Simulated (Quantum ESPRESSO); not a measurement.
# Bands by layer and vacuum level of bilayer T-MgI2, part 2 of 2

Aim: the bands that angle-resolved photoemission would see on bilayer T-MgI2, and the vacuum level.

Quantum ESPRESSO 7.5; DFT, PBEsol, plane waves, ultrasoft GBRV pseudopotentials, scalar-relativistic (the session's first sound run).

So far. Step 2 (The crystal that the slab is cut from: self-consistent …): At this level the gap is 3.43 eV on the k-mesh of the self-consistent run, which can miss the band edges.

### 8. Bands by layer (continued)

States with weight above 0.08 nearest the zero at K of the zone, within the window kept, -3.7 to 6.3 eV (levels that the program groups as degenerate share a row):

```csv
E (eV),"weight, total","weight, top","weight, middle"
-3.34,1.00,0.28,0.44
-3.19,1.00,0.34,0.31
-2.76,2.00,0.51,0.99
-2.44,2.00,0.74,0.52
-2.14,1.00,0.31,0.38
-1.89,1.00,0.26,0.48
-1.03,2.00,0.69,0.61
-0.54,2.00,0.57,0.85
4.16,1.00,0.34,0.33
4.80,1.00,0.38,0.23
```

States with weight above 0.08 nearest the zero at Γ of the zone, within the window kept, -3.7 to 6.3 eV (levels that the program groups as degenerate share a row):

```csv
E (eV),"weight, total","weight, top","weight, middle"
-3.43,1.00,0.30,0.40
-2.83,1.00,0.39,0.21
-1.06,1.00,0.35,0.31
-0.41,2.00,0.40,1.21
-0.31,2.00,0.63,0.74
-0.13,1.00,0.29,0.41
-0.07,2.00,0.73,0.53
0.00,2.00,0.51,0.98
3.93,1.00,0.31,0.37
4.46,1.00,0.40,0.19
```

States with weight above 0.08 nearest the zero at M of the zone, within the window kept, -3.7 to 6.3 eV (levels that the program groups as degenerate share a row):

```csv
E (eV),"weight, total","weight, top","weight, middle"
-3.15,1.00,0.35,0.31
-2.87,1.00,0.31,0.39
-1.72,1.00,0.29,0.41
-1.36,1.00,0.23,0.53
-1.21,1.00,0.38,0.24
-1.20,1.00,0.33,0.34
-0.76,1.00,0.27,0.47
-0.67,1.00,0.34,0.32
-0.59,1.00,0.33,0.34
-0.40,1.00,0.24,0.51
```

### 9. With spin–orbit coupling: self-consistent run

This step: DFT, PBEsol, plane waves, norm-conserving PseudoDojo pseudopotentials, with spin-orbit coupling (Quantum ESPRESSO 7.5).

Spin–orbit coupling splits and shifts levels of heavy atoms, so the bands are solved again with spinors.

File scf.in:

```
&control
  calculation = 'scf'
  prefix = 'pes'
  outdir = './tmp'
  pseudo_dir = './pp'
  tprnfor = .true.
/
&system
  ibrav = 0
  nat = 6
  ntyp = 2
  ecutwfc = 84.0
  ecutrho = 336.0
  occupations = 'smearing'
  nbnd = 72
  smearing = 'fd'
  degauss = 0.00147
  noncolin = .true.
  lspinorb = .true.
/
&electrons
  conv_thr = 3.6e-08
  mixing_beta = 0.3
  electron_maxstep = 120
  mixing_mode = 'local-TF'
/
ATOMIC_SPECIES
I 126.9045 I.upf
Mg 24.3050 Mg.upf
CELL_PARAMETERS angstrom
 4.139999900 0.000000000 0.000000000
 -2.069999950 3.585343410 0.000000000
 0.000000000 0.000000000 25.319999250
ATOMIC_POSITIONS crystal
I 0.333333330 0.666666670 0.694186090
Mg 0.000000000 0.000000000 0.629130570
I 0.666666670 0.333333330 0.564243990
I 0.333333330 0.666666670 0.435756010
Mg 0.000000000 0.000000000 0.370869430
I 0.666666670 0.333333330 0.305813910
K_POINTS automatic
6 6 1 0 0 0
```

The run is started by

```sh
OMP_NUM_THREADS=1 mpirun -n 4 pw.x -nk 4 -in scf.in > scf.out
```

Wall time 5.5 min (4 MPI ranks of Arm Neoverse V1, shared host).

Numbers from this step:

```
free energy       : -4644.3435 eV
Fermi energy      : -0.1128 eV
gap on the k-mesh : 3.256 eV
```

### 10. With spin–orbit coupling: planar potential

File pp.in:

```
&inputpp
  prefix = 'pes'
  outdir = './tmp'
  filplot = 'v.dat'
  plot_num = 11
/
```

File average.in:

```
1
v.dat
1.0
400
3
3.779
```

The run is started by

```sh
OMP_NUM_THREADS=1 pp.x -in pp.in > pp.out
OMP_NUM_THREADS=1 average.x < average.in > average.out
```

Run time: 2.1 s. Hardware: 1 MPI rank.

Numbers from this step:

* ionisation potential, upper face: 6.033 eV
* upper vacuum level less the lowest empty level (Kohn–Sham affinity): 2.776 eV
* ionisation potential, lower face: 6.033 eV

The planar mean, electrostatic potential oscillates, so the rows of the table below give means over windows of 1 Å about each position, cut where the curve ends. Its maxima inside the range that stand out by 2 % of the span (Å: eV): 8.7: -1.00, 10.1: -1.06, 12.7: 5.23, 15.3: -1.06, 16.6: -1.00. Its minima: 7.8: -8.78, 9.4: -5.03, 11.0: -8.83, 14.3: -8.83, 16.0: -5.03, 17.5: -8.78.

From the valence-band maximum. Planar mean, electrostatic potential against z; means over each step:

```csv
z (Å),"planar mean, electrostatic potential (eV)"
0,6.03
1,6.03
2,6.03
3,6.03
4,6.03
5,6.01
6,5.60
7,-0.182
8,-6.50
9,-2.73
10,-2.37
11,-7.10
12,2.12
13,4.20
14,-5.50
15,-3.34
16,-3.38
17,-4.25
18,-4.05
19,4.93
20,5.98
21,6.03
22,6.03
23,6.03
24,6.03
25,6.03
```

### 11. With spin–orbit coupling

The bands are solved at chosen points on the fixed potential.

File bands.in:

```
&control
  calculation = 'bands'
  prefix = 'pes'
  outdir = './tmp'
  pseudo_dir = './pp'
  verbosity = 'high'
/
&system
  ibrav = 0
  nat = 6
  ntyp = 2
  ecutwfc = 84.0
  ecutrho = 336.0
  occupations = 'smearing'
  nbnd = 72
  smearing = 'fd'
  degauss = 0.00147
  noncolin = .true.
  lspinorb = .true.
/
&electrons
  conv_thr = 3.6e-08
  mixing_beta = 0.3
  electron_maxstep = 120
  mixing_mode = 'local-TF'
  diago_full_acc = .true.
/
ATOMIC_SPECIES
I 126.9045 I.upf
Mg 24.3050 Mg.upf
CELL_PARAMETERS angstrom
 4.139999900 0.000000000 0.000000000
 -2.069999950 3.585343410 0.000000000
 0.000000000 0.000000000 25.319999250
ATOMIC_POSITIONS crystal
I 0.333333330 0.666666670 0.694186090
Mg 0.000000000 0.000000000 0.629130570
I 0.666666670 0.333333330 0.564243990
I 0.333333330 0.666666670 0.435756010
Mg 0.000000000 0.000000000 0.370869430
I 0.666666670 0.333333330 0.305813910
K_POINTS crystal
61
 0.33333333 0.33333333 0.00000000 1
 0.31666667 0.31666667 0.00000000 1
 0.30000000 0.30000000 0.00000000 1
 0.28333333 0.28333333 0.00000000 1
 0.26666667 0.26666667 0.00000000 1
 0.25000000 0.25000000 0.00000000 1
 ! [... 53 more points ...]
 0.34166667 0.31666667 0.00000000 1
 0.33333333 0.33333333 0.00000000 1
```

The run is started by

```sh
OMP_NUM_THREADS=1 mpirun -n 4 pw.x -nk 4 -in bands.in > bands.out
```

Run time: 31 min. Hardware: 4 MPI ranks; 2.1 h of CPU time.

This step gave:

```
gap on the path              : 3.256 eV
least direct gap on the path : 3.575 eV
valence top on path          : 1.00e-4 eV
```

Electronic bands along the path, in eV, zero at the valence-band maximum; v1 is the highest filled band, c1 the lowest empty one:

```csv
point,v4,v3,v2,v1
K,-0.96,-0.96,-0.77,-0.77
halfway,-0.64,-0.64,-0.37,-0.37
Γ,-0.08,-0.08,0.00,0.00
halfway,-0.50,-0.50,-0.22,-0.22
M,-0.66,-0.66,-0.58,-0.58
halfway,-0.90,-0.90,-0.72,-0.72
K,-0.96,-0.96,-0.77,-0.77
```

### 12. What came out

- ionisation potential: 6.41 eV
- electron affinity (Kohn–Sham): 2.80 eV

The valence top of bilayer T-MgI2 lies 6.41 eV below the vacuum and the lowest empty level 2.80 eV without spin–orbit coupling (6.03 and 2.78 eV with it). The gap on the path is indirect, from a point between K and Γ to M. The scalar-relativistic gap is 0.18 eV wider than in the crystal as given, the usual direction, since the bands that disperse along the stacking narrow in few sheets; relaxation of the sheet may add to it. The in-plane lattice is the parent's, not this functional's own, and band edges are sensitive to such strain. The affinity uses the Kohn–Sham gap, which is too small, so the true affinity is lower and the true ionisation potential usually higher.

[Logs are printed without paths, hosts, clocks, repeated set-up lines and the standing remarks that a program may print on its own settings, such as how far it seeks lower states.]

[Hosts, paths, dates, database ids (printed as entryN), source tags and the programs' standing remarks are cut or masked in the printed files.]

[Maps of the electrostatic potential energy from the unnamed code leave out the sawtooth potential of an applied field or a dipole correction, so their vacuum need not be flat; work functions include it.]
